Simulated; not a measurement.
# GaP (F-43m): the host for defect calculations, part 2 of 2

Aim: the runs on the perfect crystal GaP (F-43m) that a defect calculation needs first.

Plane-wave PAW DFT, r2SCAN; relaxation of the host's cell and atoms; PAW set soft_1 (the session's first sound run).

So far. Step 3 (Dielectric tensors of the host): The electronic dielectric tensor is isotropic, 10.68. The static dielectric tensor is isotropic, 12.72.

## 5. Defect free supercell at the zone centre

Level of this step: plane-wave PAW DFT, r2SCAN; single point of the defect-free host, a test of the k-point sampling; PAW set soft_1.

The supercell is run at the zone centre, to see how far that sampling misses the dense mesh.

System of this step: GaP (F-43m). The cell holds 54 atoms: 27 Ga and 27 P. Its edges and angles: a = 11.565 Å, b = 11.565 Å, c = 11.565 Å, α = 60.0°, β = 60.0°, γ = 60.0°.

Contents of pristine.sampling_gamma/input.yaml:

```yaml
crystal:
  lattice:
    - [0.0, 8.1774375, 8.1774375]
    - [8.1774375, 0.0, 8.1774375]
    - [8.1774375, 8.1774375, 0.0]
  atoms:
    - { symbol: Ga, position: [0.0, 0.0, 0.0] }
    - { symbol: P, position: [0.25, 0.25, 0.25] }
    - { symbol: Ga, position: [0.0, 0.0, 0.3333333333] }
    - { symbol: P, position: [0.25, 0.25, 0.5833333333] }
    - { symbol: Ga, position: [0.0, 0.0, 0.6666666667] }
    - { symbol: P, position: [0.25, 0.25, 0.9166666667] }
    - { symbol: Ga, position: [0.0, 0.3333333333, 0.0] }
    - { symbol: P, position: [0.25, 0.5833333333, 0.25] }
    - { symbol: Ga, position: [0.0, 0.3333333333, 0.3333333333] }
    - { symbol: P, position: [0.25, 0.5833333333, 0.5833333333] }
    - { symbol: Ga, position: [0.0, 0.3333333333, 0.6666666667] }
    - { symbol: P, position: [0.25, 0.5833333333, 0.9166666667] }
    - { symbol: Ga, position: [0.0, 0.6666666667, 0.0] }
    - { symbol: P, position: [0.25, 0.9166666667, 0.25] }
    - { symbol: Ga, position: [0.0, 0.6666666667, 0.3333333333] }
    - { symbol: P, position: [0.25, 0.9166666667, 0.5833333333] }
    - { symbol: Ga, position: [0.0, 0.6666666667, 0.6666666667] }
    - { symbol: P, position: [0.25, 0.9166666667, 0.9166666667] }
    - { symbol: Ga, position: [0.3333333333, 0.0, 0.0] }
    - { symbol: P, position: [0.5833333333, 0.25, 0.25] }
    - { symbol: Ga, position: [0.3333333333, 0.0, 0.3333333333] }
    - { symbol: P, position: [0.5833333333, 0.25, 0.5833333333] }
    - { symbol: Ga, position: [0.3333333333, 0.0, 0.6666666667] }
    - { symbol: P, position: [0.5833333333, 0.25, 0.9166666667] }
    - { symbol: Ga, position: [0.3333333333, 0.3333333333, 0.0] }
    - { symbol: P, position: [0.5833333333, 0.5833333333, 0.25] }
    - { symbol: Ga, position: [0.3333333333, 0.3333333333, 0.3333333333] }
    - { symbol: P, position: [0.5833333333, 0.5833333333, 0.5833333333] }
    - { symbol: Ga, position: [0.3333333333, 0.3333333333, 0.6666666667] }
    - { symbol: P, position: [0.5833333333, 0.5833333333, 0.9166666667] }
    - { symbol: Ga, position: [0.3333333333, 0.6666666667, 0.0] }
    - { symbol: P, position: [0.5833333333, 0.9166666667, 0.25] }
    - { symbol: Ga, position: [0.3333333333, 0.6666666667, 0.3333333333] }
    - { symbol: P, position: [0.5833333333, 0.9166666667, 0.5833333333] }
    - { symbol: Ga, position: [0.3333333333, 0.6666666667, 0.6666666667] }
    - { symbol: P, position: [0.5833333333, 0.9166666667, 0.9166666667] }
    - { symbol: Ga, position: [0.6666666667, 0.0, 0.0] }
    - { symbol: P, position: [0.9166666667, 0.25, 0.25] }
    - { symbol: Ga, position: [0.6666666667, 0.0, 0.3333333333] }
    - { symbol: P, position: [0.9166666667, 0.25, 0.5833333333] }
    - { symbol: Ga, position: [0.6666666667, 0.0, 0.6666666667] }
    - { symbol: P, position: [0.9166666667, 0.25, 0.9166666667] }
    - { symbol: Ga, position: [0.6666666667, 0.3333333333, 0.0] }
    - { symbol: P, position: [0.9166666667, 0.5833333333, 0.25] }
    - { symbol: Ga, position: [0.6666666667, 0.3333333333, 0.3333333333] }
    - { symbol: P, position: [0.9166666667, 0.5833333333, 0.5833333333] }
    - { symbol: Ga, position: [0.6666666667, 0.3333333333, 0.6666666667] }
    - { symbol: P, position: [0.9166666667, 0.5833333333, 0.9166666667] }
    - { symbol: Ga, position: [0.6666666667, 0.6666666667, 0.0] }
    - { symbol: P, position: [0.9166666667, 0.9166666667, 0.25] }
    - { symbol: Ga, position: [0.6666666667, 0.6666666667, 0.3333333333] }
    - { symbol: P, position: [0.9166666667, 0.9166666667, 0.5833333333] }
    - { symbol: Ga, position: [0.6666666667, 0.6666666667, 0.6666666667] }
    - { symbol: P, position: [0.9166666667, 0.9166666667, 0.9166666667] }
basis:
  ecutwfc: 500
  xc_grid: 2
hamiltonian:
  xc: r2scan
  pseudopotentials: { kind: paw, paw: { folder: soft_1 } }
kpoints:
  mp_grid: { grid: [1, 1, 1] }
scf:
  occupations: { method: fermi_dirac, width: 0.01 }
  max_iter: 100
  lower_state_search: "off"
checkpoint:
  write: "../pristine.sampling_gamma.run"
  compress: false
  write_wavefunctions: false
  write_every: 100000
```

Run with:

```console
> dft run input.yaml --threads 32 --pin off --max-ram 84787MiB --backend cuda --events-out ev --progress --plain --runs-dir out --max-vram 78GiB
```

Numbers of over 12 decimals in the logs are rounded to 6 here.

The program printed:

```text
[...]
GPU FFT provider: cuFFT
GPU libraries: cuBLAS 13.8.1, cuFFT 12.4.0, cuSOLVER 12.3.2
[...]
Crystal: 54 atoms, lattice volume = 1093.658 Å³
Basis set: ecut = 500 eV, 27725 PW (Γ), exchange–correlation on 180×180×180 points (8 copies of the dense FFT grid, shifted against one another)
Bands: 297, of which v1, the nominal top of the filled ones, is band 243 counted from 1 (242 counted from 0)
Symmetry: 648 space group operations
[...]
k-points: 1
[...]
GPU buffer pool allocated for 729000 grid points (all kernels)
[...]
SCF iter   1: F=-122846.695817 eV  HF=-122850.954156 eV  |Δ(HF+E_count)|=         —  Δρ=5.49e-2  dr2=2.37e1  dr2_τ=5.97e-1  Hψ=1145
[...]
SCF iter   3: F=-122850.164891 eV  HF=-122850.164910 eV  |Δ(HF+E_count)|=   4.66e-1  Δρ=3.63e-3  dr2=2.19e-1  dr2_τ=3.50e-3  Hψ=370
automatic band count: iteration 3 solves 281 bands in place of 297: the levels show a gap, and the empty bands left out lie too high to hold charge; the band table lists the bands solved (type scf.n_extra_bands for more)
SCF iter   4: F=-122850.183958 eV  HF=-122850.188562 eV  |Δ(HF+E_count)|=   2.37e-2  Δρ=1.80e-3  dr2=1.71e-2  dr2_τ=2.61e-4  Hψ=535
[...]
SCF iter   9: F=-122850.189170 eV  HF=-122850.189170 eV  |Δ(HF+E_count)|=   2.06e-7  Δρ=1.17e-6  dr2=2.51e-8  dr2_τ=2.36e-10  Hψ=753
SCF 1 converged in 9 iterations: F = -122850.189170 eV  dr2 = 2.51e-8
[...]
SCF converged after 9 iterations
Free energy (F): -122850.189170 eV
[...]
Internal energy: -122850.189170 eV  (E = F + TS)
E sigma→0 (E₀):  -122850.189170 eV
Fermi energy:    7.954454 eV
[...]
```

It took 1.4 s on 1 × NVIDIA GB200 with 32 threads of Arm Neoverse V2, shared host; peak memory 1.2 GiB.

## 6. Defect free supercell at the quarter point

The supercell is run at one point off the zone centre, to see how far that sampling misses the dense mesh.

pristine.sampling_quarter/input.yaml, as its differences from pristine.sampling_gamma/input.yaml of step 5:

```diff
@@ -67,3 +67,3 @@
 kpoints:
-  mp_grid: { grid: [1, 1, 1] }
+  mp_grid: { grid: [1, 1, 1], shift: [0.25, 0.25, 0.25] }
 scf:
@@ -73,3 +73,3 @@
 checkpoint:
-  write: "../pristine.sampling_gamma.run"
+  write: "../pristine.sampling_quarter.run"
   compress: false
```

The program printed:

```text
[...]
GPU FFT provider: cuFFT
GPU libraries: cuBLAS 13.8.1, cuFFT 12.4.0, cuSOLVER 12.3.2
[...]
Crystal: 54 atoms, lattice volume = 1093.658 Å³
Basis set: ecut = 500 eV, 27725 PW (Γ), exchange–correlation on 180×180×180 points (8 copies of the dense FFT grid, shifted against one another)
Bands: 297, of which v1, the nominal top of the filled ones, is band 243 counted from 1 (242 counted from 0)
Symmetry: 162 space group operations
k-points: 1
[...]
GPU buffer pool allocated for 729000 grid points (all kernels)
[...]
SCF iter   1: F=-122854.427003 eV  HF=-122857.483198 eV  |Δ(HF+E_count)|=         —  Δρ=5.22e-2  dr2=2.05e1  dr2_τ=5.16e-1  Hψ=1156
[...]
SCF iter   9: F=-122857.216440 eV  HF=-122857.216440 eV  |Δ(HF+E_count)|=   1.77e-7  Δρ=8.58e-7  dr2=1.29e-8  dr2_τ=1.05e-10  Hψ=910
SCF 1 converged in 9 iterations: F = -122857.216440 eV  dr2 = 1.29e-8
[...]
SCF converged after 9 iterations
Free energy (F): -122857.216440 eV
[...]
Internal energy: -122857.216440 eV  (E = F + TS)
E sigma→0 (E₀):  -122857.216440 eV
Fermi energy:    7.909686 eV
[...]
```

Elapsed: 1.5 s, on 1 × NVIDIA GB200 with 32 threads; peak memory 1.5 GiB; 3.1 s of CPU time.

## 7. What came out

```json
{
 "primitive cell vectors, lengths": "3.855, 3.855, 3.855 Å",
 "electronic dielectric constant": "10.68",
 "static dielectric constant": "12.72",
 "gap on the k-mesh of the response run (PBEsol)": "1.52 eV",
 "energy an atom at the zone centre alone less that on the dense mesh": "0.242 eV",
 "energy an atom at one point at (¼, ¼, ¼) less that on the dense mesh": "0.112 eV"
}
```

What this shows: The k-mesh can miss the band edges, so this gap is an upper bound at this level. All at zero temperature.

[Logs are printed without paths, hosts, clocks, repeated set-up lines and the standing remarks that a program may print on its own settings, such as how far it seeks lower states.]

[Hosts, paths, dates, database ids (printed as entryN), source tags and the programs' standing remarks are cut or masked in the printed files.]

[Runs of the host that timed out are not shown.]

[For some hosts the program warned that the k-mesh of the response run may be too coarse for force constants and the static dielectric constant; such warnings are not always shown.]

[The program warned that the k-mesh of a response run behind this text may be too coarse: force constants, and the static dielectric constant and all else formed from them, are not shown converged.]
